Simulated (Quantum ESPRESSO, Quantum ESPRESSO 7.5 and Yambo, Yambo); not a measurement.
# A GW chain in Yambo: CaS (Oldhamite)

Wanted: ground state, empty states, screening and self-energy for CaS (Oldhamite).

Program: Quantum ESPRESSO 7.5 and Yambo 5.3.0. Level of theory: PBE and many-body steps on it, plane waves. Results are calculated unless marked as measured.

Report form: the programs' logs are mostly left out.

The database entry behind the starting cell differs from later determinations by our own check (0.1 to 0.3 % short, probably kX units), so it need not match the best structure at ambient conditions.

**1. Starting point**

Symmetry: Fm-3m, No. 225, cubic system. The conventional cell has a = 5.686 Å, b = 5.686 Å, c = 5.686 Å, α = 90.00°, β = 90.00°, γ = 90.00°. Nearest to Ca lie 6 S at 2.84 Å. Nearest to S lie 6 Ca at 2.84 Å. Farther neighbours and most contacts between anions are not listed.

The cell and positions come from the Crystallography Open Database and are kept as given unless a step says otherwise.

**2. Ground state**

This step: Quantum ESPRESSO 7.5; DFT, PBE, plane waves, norm-conserving pseudopotentials.

The ground-state density comes first.

File pw.in:

```
&control
  calculation = 'scf'
  prefix = 'x'
  outdir = 'o'
  pseudo_dir = 'pseudo'
/
&system
  ibrav = 0
  nat = 2
  ntyp = 2
  ecutwfc = 56.0
  nbnd = 13
  force_symmorphic = .true.
/
&electrons
  conv_thr = 1e-10
  electron_maxstep = 80
  mixing_beta = 0.5
/
ATOMIC_SPECIES
  Ca 40.078 Ca.upf
  S 32.06 S.upf
CELL_PARAMETERS angstrom
  -0.0000000000 2.8430000000 2.8430000000
  2.8430000000 0.0000000000 2.8430000000
  2.8430000000 2.8430000000 0.0000000000
ATOMIC_POSITIONS crystal
  Ca 0.0000000000 0.0000000000 0.0000000000
  S 0.5000000000 0.5000000000 0.5000000000
K_POINTS automatic
  6 6 6 0 0 0
```

Started as:

```bash
> OMP_NUM_THREADS=1 mpirun -n 4 pw.x -nk 4 -in pw.in > pw.out
```

Run time: 5.3 s. Hardware: 4 MPI ranks of Intel Xeon Platinum 8259CL at 2.50GHz (Skylake/Cascade Lake), shared host; peak memory 0.27 GiB.

This step gave:

| Property | Result |
| --- | --- |
| total energy | -1358.0669 eV |
| gap | 2.353 eV |
| k of the valence top | 0, 0, 0 |
| k of the conduction bottom | 0, -0.5, -0.5 |
| least direct gap | 3.162 eV |

The gap is indirect, with the least direct gap 0.81 eV higher.

**3. Bands along the symmetry lines**

The cheap functional maps the bands first; the places of the edges decide which points the dearer methods must see.

File pw.in:

```
&control
  calculation = 'bands'
  prefix = 'x'
  outdir = 'o'
  pseudo_dir = 'pseudo'
/
&system
  ibrav = 0
  nat = 2
  ntyp = 2
  ecutwfc = 56.0
  nbnd = 14
  force_symmorphic = .true.
/
&electrons
  conv_thr = 1e-9
  electron_maxstep = 80
  diago_full_acc = .true.
  diago_thr_init = 5e-6
/
ATOMIC_SPECIES
  Ca 40.078 Ca.upf
  S 32.06 S.upf
CELL_PARAMETERS angstrom
  -0.0000000000 2.8430000000 2.8430000000
  2.8430000000 0.0000000000 2.8430000000
  2.8430000000 2.8430000000 0.0000000000
ATOMIC_POSITIONS crystal
  Ca 0.0000000000 0.0000000000 0.0000000000
  S 0.5000000000 0.5000000000 0.5000000000
K_POINTS crystal
  50
  0.00000000 0.00000000 0.00000000 1
  0.06250000 0.00000000 0.06250000 1
  0.12500000 0.00000000 0.12500000 1
  0.18750000 0.00000000 0.18750000 1
  0.25000000 0.00000000 0.25000000 1
  0.31250000 0.00000000 0.31250000 1
  0.37500000 0.00000000 0.37500000 1
  0.43750000 0.00000000 0.43750000 1
  0.50000000 0.00000000 0.50000000 1
  0.51562500 0.03125000 0.51562500 1
  0.53125000 0.06250000 0.53125000 1
  0.54687500 0.09375000 0.54687500 1
  0.56250000 0.12500000 0.56250000 1
  0.57812500 0.15625000 0.57812500 1
  0.59375000 0.18750000 0.59375000 1
  0.60937500 0.21875000 0.60937500 1
  0.62500000 0.25000000 0.62500000 1
  0.37500000 0.37500000 0.75000000 1
  0.32812500 0.32812500 0.65625000 1
  0.28125000 0.28125000 0.56250000 1
  0.23437500 0.23437500 0.46875000 1
  0.18750000 0.18750000 0.37500000 1
  0.14062500 0.14062500 0.28125000 1
  0.09375000 0.09375000 0.18750000 1
  0.04687500 0.04687500 0.09375000 1
  0.00000000 0.00000000 0.00000000 1
  0.06250000 0.06250000 0.06250000 1
  0.12500000 0.12500000 0.12500000 1
  0.18750000 0.18750000 0.18750000 1
  0.25000000 0.25000000 0.25000000 1
  0.31250000 0.31250000 0.31250000 1
  0.37500000 0.37500000 0.37500000 1
  0.43750000 0.43750000 0.43750000 1
  0.50000000 0.50000000 0.50000000 1
  0.50000000 0.46875000 0.53125000 1
  0.50000000 0.43750000 0.56250000 1
  0.50000000 0.40625000 0.59375000 1
  0.50000000 0.37500000 0.62500000 1
  0.50000000 0.34375000 0.65625000 1
  0.50000000 0.31250000 0.68750000 1
  0.50000000 0.28125000 0.71875000 1
  0.50000000 0.25000000 0.75000000 1
  0.50000000 0.21875000 0.71875000 1
  0.50000000 0.18750000 0.68750000 1
  0.50000000 0.15625000 0.65625000 1
  0.50000000 0.12500000 0.62500000 1
  0.50000000 0.09375000 0.59375000 1
  0.50000000 0.06250000 0.56250000 1
  0.50000000 0.03125000 0.53125000 1
  0.50000000 0.00000000 0.50000000 1
```

Wall time 5.4 s (4 MPI ranks); peak memory 0.23 GiB; 20 s of CPU time.

Numbers from this step:

| Item | Value |
| --- | --- |
| gap | 2.353 eV |
| k of the valence top | 0, 0, 0 |
| k of the conduction bottom | 0.5, 0, 0.5 |
| least direct gap | 3.162 eV |

The gap is 2.353 eV, as in the run before at this level.

Electronic bands along the path, in eV, zero at the top of the highest filled band; v1 is the highest filled band, c1 the lowest empty one:

```
    point      v4     v3     v2     v1    c1    c2    c3    c4
        Γ  -11.34   0.00   0.00   0.00  4.16  4.16  4.16  4.18
  halfway  -10.92  -1.97  -0.53  -0.53  3.10  5.15  5.21  5.90
        X  -10.71  -2.28  -0.81  -0.81  2.35  5.60  6.05  6.79
  halfway  -10.68  -2.22  -1.19  -0.88  2.76  5.87  6.41  6.67
        U  -10.61  -2.04  -1.87  -1.02  3.68  6.31  6.43  6.44
jump to K  -10.61  -2.04  -1.87  -1.02  3.68  6.31  6.43  6.44
  halfway  -10.83  -2.10  -0.90  -0.89  4.63  4.96  5.25  5.84
        Γ  -11.34   0.00   0.00   0.00  4.16  4.16  4.16  4.18
  halfway  -10.95  -1.83  -0.67  -0.67  4.29  4.97  4.97  6.18
        L  -10.52  -3.10  -1.16  -1.16  5.23  6.07  6.20  6.20
  halfway  -10.56  -2.64  -1.50  -1.17  4.99  5.31  6.45  6.77
        W  -10.59  -1.79  -1.79  -1.55  4.83  4.83  6.01  6.43
  halfway  -10.65  -2.16  -1.21  -1.20  3.16  5.83  6.32  6.60
        X  -10.71  -2.28  -0.81  -0.81  2.35  5.60  6.05  6.79
```

**4. Empty states on the mesh, 4×4×4 mesh, 112 bands**

The sums over transitions need many empty states on a uniform mesh; this step solves for them.

File pw.in:

```
&control
  calculation = 'nscf'
  prefix = 'x'
  outdir = 'o'
  pseudo_dir = 'pseudo'
/
&system
  ibrav = 0
  nat = 2
  ntyp = 2
  ecutwfc = 56.0
  nbnd = 112
  force_symmorphic = .true.
/
&electrons
  conv_thr = 1e-9
  electron_maxstep = 80
  diago_full_acc = .true.
  diago_thr_init = 5e-6
/
ATOMIC_SPECIES
  Ca 40.078 Ca.upf
  S 32.06 S.upf
CELL_PARAMETERS angstrom
  -0.0000000000 2.8430000000 2.8430000000
  2.8430000000 0.0000000000 2.8430000000
  2.8430000000 2.8430000000 0.0000000000
ATOMIC_POSITIONS crystal
  Ca 0.0000000000 0.0000000000 0.0000000000
  S 0.5000000000 0.5000000000 0.5000000000
K_POINTS automatic
  4 4 4 0 0 0
```

It took 5.6 s on 4 MPI ranks; peak memory 0.3 GiB.

This step gave:

- gap: 2.353 eV
- k of the valence top: 0, 0, 0
- k of the conduction bottom: 0, -0.5, -0.5
- least direct gap: 3.162 eV
- k points computed: 8
- lowest point of the top converged band, above the valence top: 85.8463 eV

On this mesh the gap is 2.353 eV.

**5. Conversion and set-up**

This step: Yambo 5.3.0; conversion and set-up on PBE, plane waves, norm-conserving pseudopotentials.

The states are converted to the many-body program's format and the q mesh is built.

Started as:

```bash
> (cd o/x.save; p2y > p2y.log; mv SAVE ../..); yambo > setup.log
```

**6. Screening and self-energy, 4×4×4 mesh, 112 bands, screening to 163.3 eV**

Now the one-shot GW correction: screening in the RPA, then the self-energy of the levels asked for.

This step: G0W0 on PBE, plane waves, norm-conserving pseudopotentials.

File gw1.in:

```
HF_and_locXC
gw0
dyson
ppa
em1d
rim_cut
RandQpts= 1000000
RandGvec= 1 RL
EXXRLvcs= 56 Ry
VXCRLvcs= 224 Ry
Chimod= "HARTREE"
% BndsRnXp
 1 | 112 |
%
NGsBlkXp= 12 Ry
% LongDrXp
 1 | 1 | 1 |
%
% GbndRnge
 1 | 112 |
%
DysSolver= "n"
ExtendOut
PPAPntXp= 27.21138 eV
% QPkrange
 1 | 1 | 7 | 10 |
 7 | 7 | 7 | 10 |
%
```

Started as:

```bash
> OMP_NUM_THREADS=1 mpirun -n 4 yambo -F gw1.in -J gw1 -C gw1 > gw1.log
```

This step gave:

| Property | Result |
| --- | --- |
| G0W0 gap on the points computed | 4.236 eV |
| starting gap on the mesh | 2.353 eV |
| k of the valence top | 0, 0, 0 |
| k of the conduction bottom | 0, -0.5, -0.5 |
| least direct G0W0 gap on the computed points | 5.143 eV |
| Z at the valence top | 0.7895 |
| Z at the conduction bottom | 0.8250 |

The gap on the mesh goes from 2.35 eV to 4.24 eV, a correction of +1.88 eV.

Limits: finite bands, cutoff and mesh; coarse k mesh. v1 is the top filled band, c1 the lowest empty one. Levels before and after the correction, in eV, zero at the valence-band top of each column:

```csv
,conduction bottom,valence top
Kohn-Sham,2.35,0.00
G0W0,4.24,0.00
```

|  | level | energy (eV) |
| --- | --- | --- |
| Kohn-Sham | Γ v2-v1 | 0.000 |
| Kohn-Sham | Γ c1-c2 | 4.163 |
| Kohn-Sham | (0 -0.5 -0.5) v2-v1 | -0.809 |
| Kohn-Sham | (0 -0.5 -0.5) c1 | 2.353 |
| Kohn-Sham | (0 -0.5 -0.5) c2 | 5.600 |
| G0W0 | Γ v2-v1 | 0.000 |
| G0W0 | Γ c1-c2 | 6.570 |
| G0W0 | (0 -0.5 -0.5) v2-v1 | -0.907 |
| G0W0 | (0 -0.5 -0.5) c1 | 4.236 |
| G0W0 | (0 -0.5 -0.5) c2 | 8.589 |

**7. Where the time went**

Times are wall times on the hardware named with each run, good to a factor of about two.

| step | time | memory (GiB) |
| --- | --- | --- |
| ground state | 5.3 s | 0.27 |
| bands along the symmetry lines | 5.4 s | 0.23 |
| empty states on the mesh | 5.6 s | 0.3 |

**8. Results**

| Property | Result |
| --- | --- |
| PBE gap | 2.35 eV, indirect |
| G0W0 gap on the mesh | 4.24 eV |
| GW settings | 4×4×4 mesh, 112 bands, screening to 163.3 eV, Godby-Needs plasmon pole |
| known limits | not at the basis limit; coarse k mesh |

In words: G0W0 moves the gap on the mesh from 2.35 eV to 4.24 eV (+1.88 eV), with Z of 0.79 and 0.83 at the edges. Only 2 of the mesh's irreducible points were corrected, so a valley elsewhere could overtake. The dearest step here is «screening and self-energy». Bands and cutoff are finite, so the gap is not at the basis limit. The miss can reach some tenths of an eV and take either sign; the mesh is an error of its own. In the G0W0 run levels were corrected at 2 k points alone, so a gap called «on the mesh» is the least over those, and an edge elsewhere would be missed. The 4×4×4 mesh is coarse for this cell, which bears on the long-range parts of exchange and screening.

[Paths, hosts, dates, memory and timing lines, banners, echoed tables and standing remarks are left out of the program output.]

[Logs are printed without paths, hosts, clocks, repeated set-up lines and the standing remarks that a program may print on its own settings, such as how far it seeks lower states.]

[Runs of the session that timed out or met a known fault of the program may be left out.]

[Hosts, paths, dates, database ids (printed as entryN), source tags and the programs' standing remarks are cut or masked in the printed files.]
